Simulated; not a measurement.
# Angle-resolved view of the (100) face of hcp Ru (12-atom slab), part 2 of 3

Aim: the bands that angle-resolved photoemission would see on the (100) face of hcp Ru (12-atom slab), and the vacuum level.

From the literature, measured:
- Work function, clean surface: 5.1 eV (clean surface, handbook value; literature value cited from another work). Quoted in “Oxygen adsorption on the Ru (10 bar 1 0) surface: Anomalous coverage dependence”, 1997, arxiv:cond-mat/9711105.
- Relaxation, d12 change relative to bulk, clean short termination: -10 % (LEED I-V analysis; clean single crystal, measured hot to avoid hydrogen; 430 K; from LEED I-V fit at 430 K to avoid hydrogen; thermal and zero-point effects not removed). “Oxygen adsorption on the Ru (10 bar 1 0) surface: Anomalous coverage dependence”, 1997, arxiv:cond-mat/9711105.

DFT, PBEsol, plane-wave PAW, default files, scalar-relativistic.

So far, work function, upper face (eV): step 2 (relaxing the atoms) 4.92.

### 3. Layer-resolved bands, DOS and potential

This is the main run. States are solved along the surface zone's path and weighed by where they lie along the normal, since photoemission sees the top layers.

File input.yaml:

```yaml
crystal:
  lattice:
    - [2.7058, 0.0, 0.0]
    - [0.0, 4.2819, 0.0]
    - [0.0, 0.0, 25.4975548671]
  atoms:
    - { symbol: Ru, position: [1.0, 0.25, 0.7387634865] }
    - { symbol: Ru, position: [0.5, 0.75, 0.7126885939] }
    - { symbol: Ru, position: [0.5, 0.25, 0.6526079526] }
    - { symbol: Ru, position: [1.0, 0.75, 0.6223879036] }
    - { symbol: Ru, position: [0.0, 0.25, 0.561268399] }
    - { symbol: Ru, position: [0.5, 0.75, 0.530634199] }
    - { symbol: Ru, position: [0.5, 0.25, 0.469365801] }
    - { symbol: Ru, position: [0.0, 0.75, 0.438731601] }
    - { symbol: Ru, position: [0.0, 0.25, 0.3776120964] }
    - { symbol: Ru, position: [0.5, 0.75, 0.3473920474] }
    - { symbol: Ru, position: [0.5, 0.25, 0.2873114061] }
    - { symbol: Ru, position: [1.0, 0.75, 0.2612365135] }
kpoints:
  mp_grid: { grid: [14, 10, 1] }
scf:
  occupations: { method: fermi_dirac, width: 0.05 }
  n_extra_bands: 11
hamiltonian:
  xc: pbesol
  pseudopotentials: { kind: paw }
output:
  forces: true
  write_potential: true
  volumetric_format: []
  efg: { contact_densities: true }
  dos:
    projected: true
    de: 0.05
    e_range: [-30, 12]
    method: { smearing: { sigma: 0.15, scheme: gaussian } }
  eigenstates:
    kpoints:
      - [0.5, 0.0, 0.0]
      - [0.45833333, 0.0, 0.0]
      - [0.41666667, 0.0, 0.0]
      - [0.375, 0.0, 0.0]
      - [0.33333333, 0.0, 0.0]
      - [0.29166667, 0.0, 0.0]
      # [... 28 more points ...]
      - [0.5, 0.16666667, 0.0]
      - [0.5, 0.08333333, 0.0]
    e_range: [-8.0, 4.0]
    unfold:
      supercell_matrix: [[1, 0, 0], [0, 1, 0], [0, 0, 1]]
      layers:
        axis: 3
        edges: [0.104359, 0.362502, 0.398734, 0.601266, 0.637497, 0.89564]
```

The run is started by

```bash
$ dft run input.yaml --threads 4 --pin off --max-ram 12288MiB --backend cpu --events-out ev --progress --plain --runs-dir out
```

Numbers of over 12 decimals in the logs are rounded to 6 here.

Output:

```text
[...]
Ru: output.efg is read without spin–orbit coupling, which moves field gradients at and beside such atoms by some per cent and up to a factor of two; PAW files take it under magnetization.noncollinear and magnetization.spin_orbit
[...]
Crystal: 12 atoms, lattice volume = 295.414 Å³
Basis set: ecut = 420 eV, 5807 PW (Γ), exchange–correlation on 40×60×360 points (8 copies of the dense FFT grid, shifted against one another)
Bands: 107, of which v1, the nominal top of the filled ones, is band 96 counted from 1 (95 counted from 0)
Symmetry: 8 space group operations
[...]
k-points: 48 of 140
[...]
SCF iter   1: F=—  HF=-69793.222102 eV  |F-HF|=—  |Δ(HF+E_count)|=         —  Δρ=1.33e-2  dr2=5.31e0  ethr=1.77e-3  ⟨swp⟩=6.9  Hψ=20968  notcnv=0
[...]
SCF iter  10: F=-69793.122351 eV  HF=-69793.122351 eV  |F-HF|=2.40e-9  |Δ(HF+E_count)|=   1.48e-7  Δρ=1.82e-6  dr2=1.39e-8  ethr=5.21e-11  ⟨swp⟩=13.0  Hψ=42482  notcnv=0
SCF 1 converged in 10 iterations: F = -69793.122351 eV  dr2 = 1.39e-8
[...]
NSCF: frozen V_eff on 36 k-points
[...]
SCF converged after 10 iterations
Free energy (F): -69793.122351 eV
[...]
Internal energy: -69792.988585 eV  (E = F + TS)
E sigma→0 (E₀):  -69793.055468 eV
Entropy (-TS):   -0.133766 eV (-11.147 meV/atom)
Fermi energy:    10.764889 eV
[...]
--- Forces (eV/Å), atoms counted from 1 ---
  atom   1  Ru     0.00000000     0.00000000    -0.04481961
  atom   2  Ru    -0.00000000     0.00000000     0.06205255
  atom   3  Ru     0.00000000     0.00000000    -0.04006154
  atom   4  Ru     0.00000000    -0.00000000    -0.01775837
  atom   5  Ru     0.00000000     0.00000000    -0.28757440
  atom   6  Ru     0.00000000     0.00000000    -0.07374696
  atom   7  Ru    -0.00000000    -0.00000000     0.07374696
  atom   8  Ru    -0.00000000    -0.00000000     0.28757440
  atom   9  Ru    -0.00000000     0.00000000     0.01775837
  atom  10  Ru    -0.00000000    -0.00000000     0.04006154
  atom  11  Ru     0.00000000    -0.00000000    -0.06205255
  atom  12  Ru    -0.00000000    -0.00000000     0.04481961
  max |Σ_I F_I| component: 6.94e-18 eV/Å
--- PAW observables at the nuclei: V_zz in 10²¹ V/m², potentials from the cell's mean, atoms counted from 1 ---
  atom   1  Ru V_zz =   +11.724005   η = 0.3519   by run symmetry: allowed
            electrostatic potential = -6791.930509 V   contact ρ = 718380.895128 e/Å³
  atom   2  Ru V_zz =    +6.915960   η = 0.2478   by run symmetry: allowed
            electrostatic potential = -6791.705669 V   contact ρ = 718386.278970 e/Å³
  atom   3  Ru V_zz =    -1.186478   η = 0.3926   by run symmetry: allowed
            electrostatic potential = -6791.501662 V   contact ρ = 718386.363234 e/Å³
  atom   4  Ru V_zz =    +1.247041   η = 0.8357   by run symmetry: allowed
            electrostatic potential = -6791.564381 V   contact ρ = 718382.004038 e/Å³
  atom   5  Ru V_zz =    -0.516895   η = 0.0996   by run symmetry: allowed
            electrostatic potential = -6791.656403 V   contact ρ = 718383.526119 e/Å³
  atom   6  Ru V_zz =    -0.571651   η = 0.8848   by run symmetry: allowed
            electrostatic potential = -6791.639445 V   contact ρ = 718383.363723 e/Å³
  atom   7  Ru V_zz =    -0.571651   η = 0.8848   by run symmetry: allowed
            electrostatic potential = -6791.639445 V   contact ρ = 718383.363723 e/Å³
  atom   8  Ru V_zz =    -0.516895   η = 0.0996   by run symmetry: allowed
            electrostatic potential = -6791.656403 V   contact ρ = 718383.526119 e/Å³
  atom   9  Ru V_zz =    +1.247041   η = 0.8357   by run symmetry: allowed
            electrostatic potential = -6791.564381 V   contact ρ = 718382.004038 e/Å³
  atom  10  Ru V_zz =    -1.186478   η = 0.3926   by run symmetry: allowed
            electrostatic potential = -6791.501662 V   contact ρ = 718386.363234 e/Å³
  atom  11  Ru V_zz =    +6.915960   η = 0.2478   by run symmetry: allowed
            electrostatic potential = -6791.705669 V   contact ρ = 718386.278970 e/Å³
  atom  12  Ru V_zz =   +11.724005   η = 0.3519   by run symmetry: allowed
            electrostatic potential = -6791.930509 V   contact ρ = 718380.895128 e/Å³
--- Band table (eV; the first three rows and the last of 48) ---
  k-point 0: bands = [... 92 lower, 9.5594, 9.5945, 9.7857, 9.8491, 9.8772, 9.9809, 10.1428, 10.6671, ... 7 higher]
  k-point 1: bands = [... 92 lower, 9.6005, 9.7825, 9.8655, 9.9765, 10.1308, 10.3176, 10.3666, 10.6499, ... 7 higher]
  k-point 2: bands = [... 92 lower, 9.9902, 10.0101, 10.0970, 10.3093, 10.3996, 10.6249, 10.7544, 10.8447, ... 7 higher]
  k-point 47: bands = [... 92 lower, 11.2991, 11.2991, 11.4856, 11.4856, 11.6328, 11.6328, 12.1043, 12.1043, ... 7 higher]
```

It took 59 s on 4 threads of Arm Neoverse V1, shared host; peak memory 1.7 GiB.

This step gave:

* free energy: -69793.1224 eV
* energy at zero smearing: -69793.0555 eV
* smearing term TS: 0.1338 eV
* zero of energy: Fermi level
* share of occupied states in no projected shell: 0.0113 of the occupied states in the window
* DOS at the Fermi level: 15.90 states/eV/cell
* work function, upper face: 4.893 eV
* work function, lower face: 4.893 eV

A(k,E), total over k along the path and E. Zero: Fermi level.

Ten even steps from '0' (0.3 eV⁻¹) to '9' (15.5 eV⁻¹), each cell a mean:
```
2224632222222224357764333432344335322
3323464333323344554432222112322343333
2222345333322235643332211114333343322
1111234432233445453333322254433543221
2222223455666554335543344676666433222
3333334677777764445554456876555444433
5544555678999865665456446544344334455
6555566789999866654556765443333322336
5565556655666787657777666433222223345
5566655444555667655555565432111233455
4445664444443444443334444432211233344
3334445443221133343445666544444444643
2222244432111123334446788776554446422
2223444432111122344554323445555445422
4444445543211212333322222344333453454
6666555555444322333344687644444443346
6665543345544433444455533555555444456
3332221112344444345542100123445434443
1100001101122222221110000000111222111
0000000110000011100000000000000000000
0000000010100111000000000000000000000
0000000000000010000000000000000000000
```
Columns: k along the path (Å⁻¹) from 0 to 3.79 (not evenly spaced); rows upwards: E (eV) from -7.7 to 0.667.

A(k,E), top over k along the path and E. Zero: Fermi level.

Ten even steps from '_' (0.06 eV⁻¹) to '@' (3.77 eV⁻¹), each cell a mean:
```
::::--==**==----------::::::--++==++****++--------++++--++++====--++==::::
++++====++%%**++====--------**++++++++====--------::..--==::::==++--==++++
==========++**++==------::--==++##++--====----::....::++--======++========
::::::::::--==++==----====**====++**++======----::--**========++======--::
------::::::--++****%%%%##++====--==****++====++++####********++==--::----
------==----==++%%@@%%%%%%##**++====++++**++==++**%%##++++++======--------
========++++++####%%@@@@@@@@##******++++++**====****====--====----====++==
====++++**######%%%%%%@@@@%%****##**++++****%%%%##====----------::--==--==
++****++++++****++++++++**##@@##**++************++==----::::::::--::--++++
********++++++======++++++++**##**++==++++++****++==--::........--====++**
----==**%%##++========--------======----==++++++++++==--::....::--======--
====++++++++++====--::......::----======++++******++++++++==========##++==
==----::::==++==--::........::------======**##%%##****++++++++====++==--==
------------====--::........::::::--==++++++------================++------
============++++==--::::..::..::--======--::::::::--====------==++========
==++++++++++++++++++======--------------====++****++++==++++++++====--====
****++++==------====++========================----==++++++++++==----==++**
::::::::..........::----========----==----....____....::----==----------::
____________....__....::::::::::::......__________________............____
________________....________......________________________________________
____________________..........____________________________________________
__________________________________________________________________________
```
Columns: k along the path (Å⁻¹) from 0 to 3.79 (not evenly spaced); rows upwards: E (eV) from -7.7 to 0.667.

A(k,E), middle over k along the path and E. Zero: Fermi level.

Ten even steps from '_' (0.10 eV⁻¹) to '@' (5.77 eV⁻¹), each cell a mean:
```
....::--++::..........::......::::==%%##**++==----::....::----..::++::....
........--++::::::::::::--------==++------::........__..::......----::....
........::--==::::::::::::::--++**--::::::....______..--::::::--==::......
____......::==--::::::::----++++----::::..::::......--==------++--......__
........::::--============++**--::--==----::::----++##**++++++==--::::....
------------==************##++====--==++++==++++##@@%%******++----======--
++++++++++==++**##%%@@@@@@##++==++++======++==++++++--==--======----==**++
####**++++++++**%%@@@@@@@@##******++====++****======--------------::----##
====++++++++++**++++**########**++++########**##**++--------::::::----====
++++**##**============++++**++******++++====++****==--::::....::::--==**++
++======++++======================----------==--::::::::......::------==++
::::::::--==++====----::::::==--------==++****++++==--========------++::::
........::======--::........::------====++++**##%%%%##++==========**--....
::::::--========--::........::----==========::::--==++********++==**++::::
======++====++++==--::....::..::------::::::::----------------==++--==**==
######**++++++++==++==----::::::::------==++##@@%%**==--------==----::==##
****++****++--============--------======++**++====++**++==============++**
--------::--......--------======--==++++==::..____..::==++++++==--==++++--
......____......__....::::::::::::--::....______________......::::::::....
______________..______________....________________________________________
________________..____________..__________________________________________
__________________....______..____________________________________________
```
Columns: k along the path (Å⁻¹) from 0 to 3.79 (not evenly spaced); rows upwards: E (eV) from -7.7 to 0.667.

Peaks of A(k,E) at the labelled points: for each region the eleven nearest the zero at most, each over 6 % of that point's highest, and the highest may be left out; weight and spread sum the levels within three half widths or 0.3 eV, so near peaks share levels. Peaks of the spectral function, the first 40 of 104 rows:

```csv
point,weight on,E (eV),A (1/eV),weight near the peak,rms spread of levels (eV)
X,total,-5.56,12.55,13,0.298
X,total,-3.9,6.447,4,0.246
X,total,-3.1,9.756,8,0.192
X,total,-2.26,10.88,12,0.361
X,total,-1.68,9.502,9,0.266
X,total,-1,4.693,3,0.286
X,total,-0.04,6.791,5,0.137
X,top,-5.6,2.848,2.646,0.282
X,top,-5.12,1.792,2.885,0.324
X,top,-4.8,1.637,1.653,0.281
X,top,-3.9,2.438,1.472,0.186
X,top,-2.84,2.524,2.768,0.297
X,top,-2.42,2.42,2.405,0.247
X,top,-1.7,2.216,1.601,0.24
X,top,-0.98,1.807,0.905,0.024
X,top,-0.04,2.71,1.919,0.119
X,middle,-6.06,2.48,2.702,0.261
X,middle,-5.4,5.151,4.166,0.164
X,middle,-4.82,2.529,3.701,0.291
X,middle,-3.88,1.18,0.781,0.277
X,middle,-3.14,4.269,2.922,0.135
X,middle,-2.2,4.923,4.531,0.279
X,middle,-1.66,3.977,4.555,0.273
X,middle,0.22,1.326,0.933,0.254
Γ,total,-7.36,2.221,2,0.283
Γ,total,-5.74,7.804,10,0.334
Γ,total,-4.26,2.762,1,0
Γ,total,-2.94,9.307,11,0.343
Γ,total,-1.94,17.16,20,0.306
Γ,total,-0.96,9.514,11,0.302
Γ,total,0.24,6.16,4,0.148
Γ,top,-7.36,0.588,0.409,0.259
Γ,top,-5.78,2.071,2.431,0.332
Γ,top,-5.22,1.88,2.139,0.272
Γ,top,-4.26,0.729,0.28,0
Γ,top,-2.92,2.249,2.332,0.316
Γ,top,-1.92,4.044,4.827,0.315
Γ,top,-0.94,3.038,3.268,0.272
Γ,top,0.24,1.69,1.093,0.149
Γ,middle,-7.36,0.581,0.782,0.245
```

The DOS has structure finer than the step of the table below, so its rows give means over 0.5 eV, whole bins alone (the curve runs from -9.78 to 0.425 eV). Peaks (eV: height): total -5.38: 18.5, -3.58: 17.4, -2.17: 20.5, 0.03: 16.0; Ru 4d -5.38: 15.6, -3.58: 16.0, -2.17: 19.1, 0.03: 14.9; Ru 5s -5.88: 2.88, -1.57: 1.22; Ru 5p* -3.58: 0.274, -1.57: 0.458, 0.03: 0.349.

* holds the states left over by the projection beside any projected weight of its own. DOS against E, zero at the Fermi level; means over each step; values in states/eV/cell:

```
E (eV)   total    Ru 4d   Ru 5s   Ru 5p*
  -8.5  1.4e-4        0  1.4e-4   6.1e-7
  -8.0   0.131   3.6e-4   0.130   8.4e-4
  -7.5   0.491  0.00591   0.480  0.00595
  -7.0   0.854   0.0324   0.806   0.0157
  -6.5    2.13    0.915    1.18   0.0308
  -6.0    11.2     8.61    2.47   0.0942
  -5.5    17.4     14.6    2.68    0.172
  -5.0    13.3     11.7    1.51    0.152
  -4.5    14.5     13.1    1.15    0.205
  -4.0    14.2     13.1   0.901    0.220
  -3.5    15.2     14.1   0.921    0.238
  -3.0    16.5     15.6   0.684    0.226
  -2.5    18.6     17.5   0.855    0.287
  -2.0    18.6     17.2   0.991    0.359
  -1.5    17.4     15.8    1.11    0.433
  -1.0    13.8     12.5   0.936    0.378
  -0.5    10.8     9.77   0.716    0.296
   0.0    14.1     13.0   0.759    0.315
```

This run's widths, added to any smearing of the DOS itself: Gaussian 0.6 eV, Lorentzian 0.1 eV plus 0.05 an eV of depth. The intensity by binding energy, zero at the Fermi level; values in % of the maximum within 13 eV:

```csv
binding energy (eV),21.2 eV,40.8 eV,1486.7 eV,2150 eV,8047.8 eV
-1.0,1.91,1.93,1.91,1.92,1.99
-0.5,6.00,6.16,5.98,5.98,6.09
0.0,36.4,37.5,36.2,36.2,36.8
0.5,60.8,62.3,60.7,60.8,62.4
1.0,74.9,76.9,74.7,74.8,76.9
1.5,89.7,90.8,89.7,89.8,91.7
2.0,98.1,98.3,98.2,98.2,98.8
2.5,98.0,97.7,98.0,98.0,97.4
3.0,88.4,87.9,88.4,88.4,87.9
3.5,81.6,82.2,81.6,81.7,82.8
4.0,76.2,75.2,76.7,76.9,79.4
4.5,71.3,69.0,72.4,72.7,77.4
5.0,69.1,67.1,70.5,71.1,79.7
5.5,67.1,64.4,69.3,70.2,84.0
6.0,43.9,41.3,46.1,47.1,61.3
6.5,16.2,15.2,17.7,18.4,28.6
7.0,5.40,5.12,6.28,6.72,13.6
7.5,2.73,2.62,3.26,3.53,7.81
8.0,1.75,1.68,1.99,2.12,4.09
8.5,1.25,1.21,1.34,1.39,2.14
9.0,0.949,0.919,1.00,1.02,1.40
9.5,0.752,0.729,0.785,0.801,1.04
```

Maxima picked by a test of local sharpness, so broad peaks and shoulders can be missing; peaks within 0.45 eV of a curve's cut are left out. Valence peaks, by row:

```
photon energy (eV)  binding energy (eV)  height (% of the maximum within 13 eV)  main shell  its share (%)
              21.2                 5.25                                   69.67       Ru 4d           99.9
              21.2                 2.25                                     100       Ru 4d          99.93
              40.8                  5.2                                   67.55       Ru 4d          99.85
              40.8                 2.25                                     100       Ru 4d          99.94
              1487                  5.3                                   71.49       Ru 4d          96.86
              1487                 2.25                                     100       Ru 4d          98.85
              2150                  5.3                                   72.28       Ru 4d           95.3
              2150                 2.25                                     100       Ru 4d          98.27
              8048                  5.4                                   84.78       Ru 4d          73.28
              8048                  2.2                                     100       Ru 4d          89.24
```

(Part 2 of 3 ends here.)

[Logs are printed without paths, hosts, clocks, repeated set-up lines and the standing remarks that a program may print on its own settings, such as how far it seeks lower states.]

[Hosts, paths, dates, database ids (printed as entryN), source tags and the programs' standing remarks are cut or masked in the printed files.]

[Maps of the electrostatic potential energy from the program leave out the sawtooth potential of an applied field or a dipole correction, so their vacuum need not be flat; work functions include it.]
